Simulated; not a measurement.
# GaN: band edges against volume

How do the gap and the masses of GaN follow its volume? The cell was relaxed beforehand at this level; its volume lies 0.6 % under that of the starting entry.

Main program and level: unnamed code; DFT r2SCAN, spin-orbit coupling, plane waves, PAW; PAW set soft_1.

### Step 1. The structure

The structure is cubic, space group F-43m (No. 216). Conventional cell: a = 4.498 Å, b = 4.498 Å, c = 4.498 Å, α = 90.00°, β = 90.00°, γ = 90.00°. Nearest to Ga lie 4 N at 1.95 Å. Nearest to N lie 4 Ga at 1.95 Å. Farther neighbours and most contacts between anions are not listed.

As a file:

```cif
data_structure
_symmetry_space_group_name_H-M 'F-43m'
_symmetry_Int_Tables_number 216
_cell_length_a 4.4978
_cell_length_b 4.4978
_cell_length_c 4.4978
_cell_angle_alpha 90.000
_cell_angle_beta 90.000
_cell_angle_gamma 90.000
_cell_volume 90.99
loop_
_atom_site_label
_atom_site_type_symbol
_atom_site_symmetry_multiplicity
_atom_site_Wyckoff_symbol
_atom_site_fract_x
_atom_site_fract_y
_atom_site_fract_z
_atom_site_occupancy
Ga1 Ga 4 a 0.00000 0.00000 0.00000 1
N1 N 4 d 0.25000 0.25000 0.75000 1
```

### Step 2. Tighter thresholds

The runs that follow take small differences, which need a base closer to rest than an ordinary relaxation gives.

input.yaml

```yaml
crystal:
  lattice:
    - [0.0, 2.2488781877, 2.2488781877]
    - [2.2488781877, 0.0, 2.2488781877]
    - [2.2488781877, 2.2488781877, 0.0]
  atoms:
    - { symbol: Ga, position: [0.0, 0.0, 0.0] }
    - { symbol: "N", position: [0.25, 0.25, 0.25] }
kpoints:
  mp_grid: { grid: [8, 8, 8] }
hamiltonian:
  xc: r2scan
  pseudopotentials: { kind: paw_fr, paw: { folder: soft_1 } }
scf:
  occupations: { method: fixed }
output:
  forces: true
  stress: true
  eigenvalues: true
basis:
  ecutwfc: 600.0
magnetization:
  noncollinear: true
  spin_orbit: true
relax:
  adjacent_minimum: "off"
  f_tol: 0.001
  max_steps: 60
  cell: { stress_tol: 0.01 }
```

Run with:

```console
$ dft run input.yaml --threads 4 --pin off --max-ram 9216MiB --backend cpu --events-out ev --progress --plain --runs-dir out
```

Numbers of over 12 decimals in the logs are rounded to 6 here.

The program printed:

```text
Engine: dft, x86_64-unknown-linux-gnu
Pseudopotentials: kind: paw_fr
Pseudopotential: Ga, paw, valence charge 13, recommended cutoff 500 eV (meta_gga), soft_1/Ga.paw
Pseudopotential: N, paw, valence charge 5, recommended cutoff 500 eV (meta_gga), soft_1/N.paw
Functional definition: r2SCAN
  parameter k0 = 0.174
  parameter k1 = 0.065
  parameter a1 = 4.9479
[...]
F+E_penalty+E_count = -4173.88418910 eV   max|allowed force component| = 1.388e-17 eV/Å   (the final SCF, on the basis selected at the relaxed cell)
  cell:  # Å, volume = 22.7472 Å³
    - [0.0, 2.2488781877, 2.2488781877]
    - [2.2488781877, 0.0, 2.2488781877]
    - [2.2488781877, 2.2488781877, 0.0]
  atoms:
    - { symbol: Ga, position: [0.0, 0.0, 0.0] }
    - { symbol: N, position: [0.25, 0.25, 0.25] }
[key lines of the parts left out:]
SCF converged after 5 iterations
Magnetization: |M| = 0.0000 μB,  M = (+0.0000, +0.0000, +0.0000) μB
Free energy (F): -4173.884189 eV
Fermi energy:    9.456649 eV
P = ⅓ Tr σ = 0.0047 GPa (0.047 kbar)
```

The job ended after 36 s (4 threads of Intel Xeon at 2.50GHz (Skylake/Cascade Lake), shared host; peak memory 0.56 GiB).

Little changed from the start: no atom moved by 0.005 Å and no cell edge by 0.1 %.

Numbers from this step:

* free energy: -4173.8842 eV
* pressure: 0.004719 GPa
* energy per atom: -2086.9421 eV
* volume per atom: 11.37 Å³/atom
* VBM k: 0, 0, 0
* CBM k: 0, 0, 0
* gap on the ground-state mesh: 2.167 eV
* direct gap on the ground-state mesh: 2.167 eV

### Step 3. Cell, V/V0 = 1

A single point: the atoms stay put, and the electrons are solved self-consistently.

The unstrained member of the series.

input.yaml, as its differences from that of step 2:

```diff
@@ -14,3 +14,3 @@
 scf:
-  occupations: { method: fixed }
+  occupations: { method: gaussian, width: 0.02 }
 output:
@@ -24,6 +24 @@
   spin_orbit: true
-relax:
-  adjacent_minimum: "off"
-  f_tol: 0.001
-  max_steps: 60
-  cell: { stress_tol: 0.01 }
```

The program printed:

```text
[...]
Crystal: 2 atoms, lattice volume = 22.747 Å³
Basis set: ecut = 600 eV, 749 PW (Γ), exchange–correlation on 108×108×108 points (64 copies of the dense FFT grid, shifted against one another)
Bands: 26, of which v1, the nominal top of the filled ones, is band 18 counted from 1 (17 counted from 0)
[...]
k-point 1: bands = [... 14 lower, 9.2807, 9.2807, 9.2866, 9.2949, 12.7779, 12.7779, 19.7904, 19.7904, ... 4 higher]
  k-point 2: bands = [... 14 lower, 8.9056, 8.9056, 8.9166, 8.9280, 14.0474, 14.0474, 18.9799, 18.9799, ... 4 higher]
  k-point 28: bands = [... 14 lower, 5.6235, 5.6260, 5.7125, 5.7596, 16.1927, 16.2003, 18.6598, 18.6698, ... 4 higher]
[key lines of the parts left out:]
SCF converged after 8 iterations
Magnetization: |M| = 0.0000 μB,  M = (+0.0000, +0.0000, +0.0000) μB
Free energy (F): -4173.884189 eV
Fermi energy:    10.540396 eV
P = ⅓ Tr σ = 0.0046 GPa (0.046 kbar)
```

Wall time 19 s (4 threads); peak memory 0.55 GiB; 29 s of CPU time.

The pressure is 0.00 GPa.

The run ends at a pressure of 0.00 GPa.

### Step 4. Band edges, V/V0 = 1

Central differences along 13 directions give the curvature at each extremum. Two step lengths are used, which the caption names.

input.yaml, the sections that differ from step 3:

```yaml
scf:
  occupations: { method: gaussian, width: 0.01 }
  n_extra_bands: 16
output:
  eigenvalues: true
  eigenstates:
    kpoints:
      - [0.0, 0.0, 0.0]
      - [0.0, 0.002863361, 0.002863361]
      - [0.002863361, 0.0, 0.002863361]
      - [0.002863361, 0.002863361, 0.0]
      - [0.002024702, 0.002024702, 0.004049403]
      - [-0.002024702, 0.002024702, 0.0]
      - [0.002024702, 0.004049403, 0.002024702]
      - [-0.002024702, 0.0, 0.002024702]
      [... 98 more points cut here ...]
checkpoint:
  read: start.run
  write: ck
  compress: false
  write_wavefunctions: false
  write_every: 100000
# crystal, kpoints, hamiltonian, basis, magnetization: as in step 3
```

The program printed:

```text
[...]
Crystal: 2 atoms, lattice volume = 22.747 Å³
Basis set: ecut = 600 eV, 749 PW (Γ), exchange–correlation on 108×108×108 points (64 copies of the dense FFT grid, shifted against one another)
Bands: 34, of which v1, the nominal top of the filled ones, is band 18 counted from 1 (17 counted from 0)
Symmetry: 24 space group operations + 24 with time reversal
[...]
k-point 0: bands = [... 14 lower, 9.4566, 9.4566, 9.4566, 9.4566, 11.6241, 11.6241, 20.3060, 20.3060, ... 12 higher]
  k-point 1: bands = [... 14 lower, 9.2807, 9.2807, 9.2866, 9.2949, 12.7779, 12.7779, 19.7904, 19.7904, ... 12 higher]
  k-point 2: bands = [... 14 lower, 8.9056, 8.9056, 8.9166, 8.9280, 14.0474, 14.0474, 18.9800, 18.9800, ... 12 higher]
  k-point 28: bands = [... 14 lower, 5.6235, 5.6260, 5.7125, 5.7596, 16.1927, 16.2004, 18.6598, 18.6698, ... 12 higher]
[key lines of the parts left out:]
SCF converged after 2 iterations
Magnetization: |M| = 0.0000 μB,  M = (+0.0000, +0.0000, +0.0000) μB
Free energy (F): -4173.884189 eV
Fermi energy:    10.540368 eV
```

Wall time 25 s (4 threads); peak memory 0.55 GiB; 68 s of CPU time.

Principal masses from central differences at 0.008 and 0.03 1/Å; none where several bands meet, where no mass tensor could be fitted or where the gap at the point is too small for a parabola. Band extrema:

| band | point | k1 | k2 | k3 | valleys in the zone | degeneracy | E - E_VBM (eV) | direct gap there (eV) | m1 (m_e) | m2 (m_e) | m3 (m_e) | DOS mass of one valley (m_e) | conductivity mass (m_e) | non-parabolicity (1/eV) |
| --- | --- | --- | --- | --- | --- | --- | --- | --- | --- | --- | --- | --- | --- | --- |
| conduction | Γ | 0 | 0 | 0 | 1 | 2 | 2.167 | 2.167 | 0.171 | 0.171 | 0.171 | 0.171 | 0.171 | - |
| valence | Γ | 0 | 0 | 0 | 1 | 4 | 0 | 2.167 | - | - | - | - | - | - |

The gap is 2.167 eV.

### Step 5. Cell, V/V0 = 0.98

The volume is imposed; shape and ions relax where symmetry leaves them free.

The cell differs from the one that the last finished run ended in (a 3.180 → 3.159 Å, b 3.180 → 3.159 Å, c 3.180 → 3.159 Å).

input.yaml, the sections that differ from step 4:

```yaml
crystal:
  lattice:
    - [0.0, 2.2337845907, 2.2337845907]
    - [2.2337845907, 0.0, 2.2337845907]
    - [2.2337845907, 2.2337845907, 0.0]
  atoms:
    - { symbol: Ga, position: [0.0, 0.0, 0.0] }
    - { symbol: "N", position: [0.25, 0.25, 0.25] }
scf:
  occupations: { method: gaussian, width: 0.02 }
output:
  forces: true
  stress: true
  eigenvalues: true
# kpoints, hamiltonian, basis, magnetization: as in step 4
# checkpoint: removed
```

The program printed:

```text
[...]
Crystal: 2 atoms, lattice volume = 22.292 Å³
Basis set: ecut = 600 eV, 725 PW (Γ), exchange–correlation on 108×108×108 points (64 copies of the dense FFT grid, shifted against one another)
Bands: 26, of which v1, the nominal top of the filled ones, is band 18 counted from 1 (17 counted from 0)
[...]
k-point 1: bands = [... 14 lower, 9.5878, 9.5878, 9.5930, 9.6017, 13.2124, 13.2124, 20.2348, 20.2348, ... 4 higher]
  k-point 2: bands = [... 14 lower, 9.2030, 9.2030, 9.2132, 9.2253, 14.4914, 14.4914, 19.4160, 19.4160, ... 4 higher]
  k-point 28: bands = [... 14 lower, 5.8411, 5.8453, 5.9235, 5.9691, 16.5485, 16.5554, 19.1876, 19.1976, ... 4 higher]
[key lines of the parts left out:]
SCF converged after 8 iterations
Magnetization: |M| = 0.0000 μB,  M = (+0.0000, +0.0000, +0.0000) μB
Free energy (F): -4173.878398 eV
Fermi energy:    10.919471 eV
P = ⅓ Tr σ = 4.1423 GPa (41.423 kbar)
```

Wall time 13 s (4 threads); peak memory 0.55 GiB.

The pressure is 4.14 GPa.

The run ends at a pressure of 4.14 GPa.

### Step 6. Band edges, V/V0 = 0.98

input.yaml, the sections that differ from step 5:

```yaml
scf:
  occupations: { method: gaussian, width: 0.01 }
  n_extra_bands: 16
output:
  eigenvalues: true
  eigenstates:
    kpoints:
      - [0.0, 0.0, 0.0]
      - [0.0, 0.002844143, 0.002844143]
      - [0.002844143, 0.0, 0.002844143]
      - [0.002844143, 0.002844143, 0.0]
      - [0.002011113, 0.002011113, 0.004022225]
      - [-0.002011113, 0.002011113, 0.0]
      - [0.002011113, 0.004022225, 0.002011113]
      - [-0.002011113, 0.0, 0.002011113]
      [... 98 more points cut here ...]
checkpoint:
  read: start.run
  write: ck
  compress: false
  write_wavefunctions: false
  write_every: 100000
# crystal, kpoints, hamiltonian, basis, magnetization: as in step 5
```

The program printed:

```text
[...]
Crystal: 2 atoms, lattice volume = 22.292 Å³
Basis set: ecut = 600 eV, 725 PW (Γ), exchange–correlation on 108×108×108 points (64 copies of the dense FFT grid, shifted against one another)
Bands: 34, of which v1, the nominal top of the filled ones, is band 18 counted from 1 (17 counted from 0)
Symmetry: 24 space group operations + 24 with time reversal
[...]
k-point 0: bands = [... 14 lower, 9.7676, 9.7676, 9.7676, 9.7676, 12.0712, 12.0712, 20.7495, 20.7495, ... 12 higher]
  k-point 1: bands = [... 14 lower, 9.5878, 9.5878, 9.5930, 9.6017, 13.2124, 13.2124, 20.2348, 20.2348, ... 12 higher]
  k-point 2: bands = [... 14 lower, 9.2030, 9.2030, 9.2133, 9.2253, 14.4914, 14.4914, 19.4160, 19.4160, ... 12 higher]
  k-point 28: bands = [... 14 lower, 5.8411, 5.8453, 5.9235, 5.9691, 16.5485, 16.5554, 19.1877, 19.1976, ... 12 higher]
[key lines of the parts left out:]
SCF converged after 2 iterations
Magnetization: |M| = 0.0000 μB,  M = (+0.0000, +0.0000, +0.0000) μB
Free energy (F): -4173.878398 eV
Fermi energy:    10.919442 eV
```

Elapsed: 22 s, on 4 threads; peak memory 0.55 GiB; 65 s of CPU time.

Principal masses from central differences at 0.008 and 0.03 1/Å; none where several bands meet, where no mass tensor could be fitted or where the gap at the point is too small for a parabola. Band extrema:

| band | point | k1 | k2 | k3 | valleys in the zone | degeneracy | E - E_VBM (eV) | direct gap there (eV) | m1 (m_e) | m2 (m_e) | m3 (m_e) | DOS mass of one valley (m_e) | conductivity mass (m_e) | non-parabolicity (1/eV) |
| --- | --- | --- | --- | --- | --- | --- | --- | --- | --- | --- | --- | --- | --- | --- |
| conduction | Γ | 0 | 0 | 0 | 1 | 2 | 2.304 | 2.304 | 0.18 | 0.18 | 0.18 | 0.18 | 0.18 | - |
| valence | Γ | 0 | 0 | 0 | 1 | 4 | 0 | 2.304 | - | - | - | - | - | - |

The gap is 2.304 eV, +136 meV against the first member of the series.

### Step 7. Cell, V/V0 = 1.02

The cell differs from the one that the last finished run ended in (a 3.159 → 3.201 Å, b 3.159 → 3.201 Å, c 3.159 → 3.201 Å).

input.yaml, the sections that differ from step 6:

```yaml
crystal:
  lattice:
    - [0.0, 2.2637718548, 2.2637718548]
    - [2.2637718548, 0.0, 2.2637718548]
    - [2.2637718548, 2.2637718548, 0.0]
  atoms:
    - { symbol: Ga, position: [0.0, 0.0, 0.0] }
    - { symbol: "N", position: [0.25, 0.25, 0.25] }
scf:
  occupations: { method: gaussian, width: 0.02 }
output:
  forces: true
  stress: true
  eigenvalues: true
# kpoints, hamiltonian, basis, magnetization: as in step 6
# checkpoint: removed
```

The program printed:

```text
[...]
Crystal: 2 atoms, lattice volume = 23.202 Å³
Basis set: ecut = 600 eV, 749 PW (Γ), exchange–correlation on 108×108×108 points (64 copies of the dense FFT grid, shifted against one another)
Bands: 26, of which v1, the nominal top of the filled ones, is band 18 counted from 1 (17 counted from 0)
[...]
k-point 1: bands = [... 14 lower, 8.9861, 8.9861, 8.9927, 9.0006, 12.3593, 12.3593, 19.3618, 19.3618, ... 4 higher]
  k-point 2: bands = [... 14 lower, 8.6204, 8.6204, 8.6319, 8.6428, 13.6192, 13.6192, 18.5591, 18.5591, ... 4 higher]
  k-point 28: bands = [... 14 lower, 5.4145, 5.4159, 5.5103, 5.5581, 15.8500, 15.8584, 18.1514, 18.1613, ... 4 higher]
[key lines of the parts left out:]
SCF converged after 8 iterations
Magnetization: |M| = 0.0000 μB,  M = (+0.0000, +0.0000, +0.0000) μB
Free energy (F): -4173.878821 eV
Fermi energy:    10.175446 eV
P = ⅓ Tr σ = -3.7169 GPa (-37.169 kbar)
```

The job ended after 15 s (4 threads; peak memory 0.55 GiB).

The pressure is -3.72 GPa.

The run ends at a pressure of -3.72 GPa.

### Step 8. Band edges, V/V0 = 1.02

input.yaml, the sections that differ from step 7:

```yaml
scf:
  occupations: { method: gaussian, width: 0.01 }
  n_extra_bands: 16
output:
  eigenvalues: true
  eigenstates:
    kpoints:
      - [0.0, 0.0, 0.0]
      - [0.0, 0.002882324, 0.002882324]
      - [0.002882324, 0.0, 0.002882324]
      - [0.002882324, 0.002882324, 0.0]
      - [0.002038111, 0.002038111, 0.004076221]
      - [-0.002038111, 0.002038111, 0.0]
      - [0.002038111, 0.004076221, 0.002038111]
      - [-0.002038111, 0.0, 0.002038111]
      [... 98 more points cut here ...]
checkpoint:
  read: start.run
  write: ck
  compress: false
  write_wavefunctions: false
  write_every: 100000
# crystal, kpoints, hamiltonian, basis, magnetization: as in step 7
```

The program printed:

```text
[...]
Crystal: 2 atoms, lattice volume = 23.202 Å³
Basis set: ecut = 600 eV, 749 PW (Γ), exchange–correlation on 108×108×108 points (64 copies of the dense FFT grid, shifted against one another)
Bands: 34, of which v1, the nominal top of the filled ones, is band 18 counted from 1 (17 counted from 0)
Symmetry: 24 space group operations + 24 with time reversal
[...]
k-point 0: bands = [... 14 lower, 9.1584, 9.1584, 9.1584, 9.1584, 11.1924, 11.1924, 19.8782, 19.8782, ... 12 higher]
  k-point 1: bands = [... 14 lower, 8.9861, 8.9861, 8.9927, 9.0007, 12.3593, 12.3593, 19.3618, 19.3618, ... 12 higher]
  k-point 2: bands = [... 14 lower, 8.6204, 8.6204, 8.6320, 8.6429, 13.6192, 13.6192, 18.5591, 18.5591, ... 12 higher]
  k-point 28: bands = [... 14 lower, 5.4145, 5.4160, 5.5103, 5.5581, 15.8500, 15.8584, 18.1514, 18.1613, ... 12 higher]
[key lines of the parts left out:]
SCF converged after 2 iterations
Magnetization: |M| = 0.0000 μB,  M = (+0.0000, +0.0000, +0.0000) μB
Free energy (F): -4173.878821 eV
Fermi energy:    10.175423 eV
```

It took 27 s on 4 threads; peak memory 0.55 GiB; 68 s of CPU time.

Principal masses from central differences at 0.008 and 0.03 1/Å; none where several bands meet, where no mass tensor could be fitted or where the gap at the point is too small for a parabola. Band extrema:

| band | point | k1 | k2 | k3 | valleys in the zone | degeneracy | E - E_VBM (eV) | direct gap there (eV) | m1 (m_e) | m2 (m_e) | m3 (m_e) | DOS mass of one valley (m_e) | conductivity mass (m_e) | non-parabolicity (1/eV) |
| --- | --- | --- | --- | --- | --- | --- | --- | --- | --- | --- | --- | --- | --- | --- |
| conduction | Γ | 0 | 0 | 0 | 1 | 2 | 2.034 | 2.034 | 0.163 | 0.163 | 0.163 | 0.163 | 0.163 | - |
| valence | Γ | 0 | 0 | 0 | 1 | 4 | 0 | 2.034 | - | - | - | - | - | - |

The gap is 2.034 eV, -133 meV against the first member of the series.

### Step 9. Cell, V/V0 = 0.96

The cell differs from the one that the last finished run ended in (a 3.201 → 3.137 Å, b 3.201 → 3.137 Å, c 3.201 → 3.137 Å).

input.yaml, the sections that differ from step 8:

```yaml
crystal:
  lattice:
    - [0.0, 2.2184842161, 2.2184842161]
    - [2.2184842161, 0.0, 2.2184842161]
    - [2.2184842161, 2.2184842161, 0.0]
  atoms:
    - { symbol: Ga, position: [0.0, 0.0, 0.0] }
    - { symbol: "N", position: [0.25, 0.25, 0.25] }
scf:
  occupations: { method: gaussian, width: 0.02 }
output:
  forces: true
  stress: true
  eigenvalues: true
# kpoints, hamiltonian, basis, magnetization: as in step 8
# checkpoint: removed
```

The program printed:

```text
[...]
Crystal: 2 atoms, lattice volume = 21.837 Å³
Basis set: ecut = 600 eV, 725 PW (Γ), exchange–correlation on 108×108×108 points (64 copies of the dense FFT grid, shifted against one another)
Bands: 26, of which v1, the nominal top of the filled ones, is band 18 counted from 1 (17 counted from 0)
[...]
k-point 1: bands = [... 14 lower, 9.9083, 9.9083, 9.9127, 9.9219, 13.6636, 13.6636, 20.6959, 20.6959, ... 4 higher]
  k-point 2: bands = [... 14 lower, 9.5133, 9.5133, 9.5228, 9.5355, 14.9520, 14.9520, 19.8681, 19.8681, ... 4 higher]
  k-point 28: bands = [... 14 lower, 6.0675, 6.0746, 6.1441, 6.1870, 16.9184, 16.9243, 19.7361, 19.7460, ... 4 higher]
[key lines of the parts left out:]
SCF converged after 8 iterations
Magnetization: |M| = 0.0000 μB,  M = (+0.0000, +0.0000, +0.0000) μB
Free energy (F): -4173.860224 eV
Fermi energy:    11.313451 eV
P = ⅓ Tr σ = 8.7428 GPa (87.428 kbar)
```

Wall time 17 s (4 threads); peak memory 0.55 GiB; 28 s of CPU time.

The pressure is 8.74 GPa.

The run ends at a pressure of 8.74 GPa.

(Part 1 of 3 ends here.)

[Launcher and loader lines and one remark on files are left out of these logs.]

[Logs are printed without paths, hosts, clocks, repeated set-up lines and the standing remarks that a program may print on its own settings, such as how far it seeks lower states.]

[Hosts, paths, dates, database ids (printed as entryN), source tags and the programs' standing remarks are cut or masked in the printed files.]
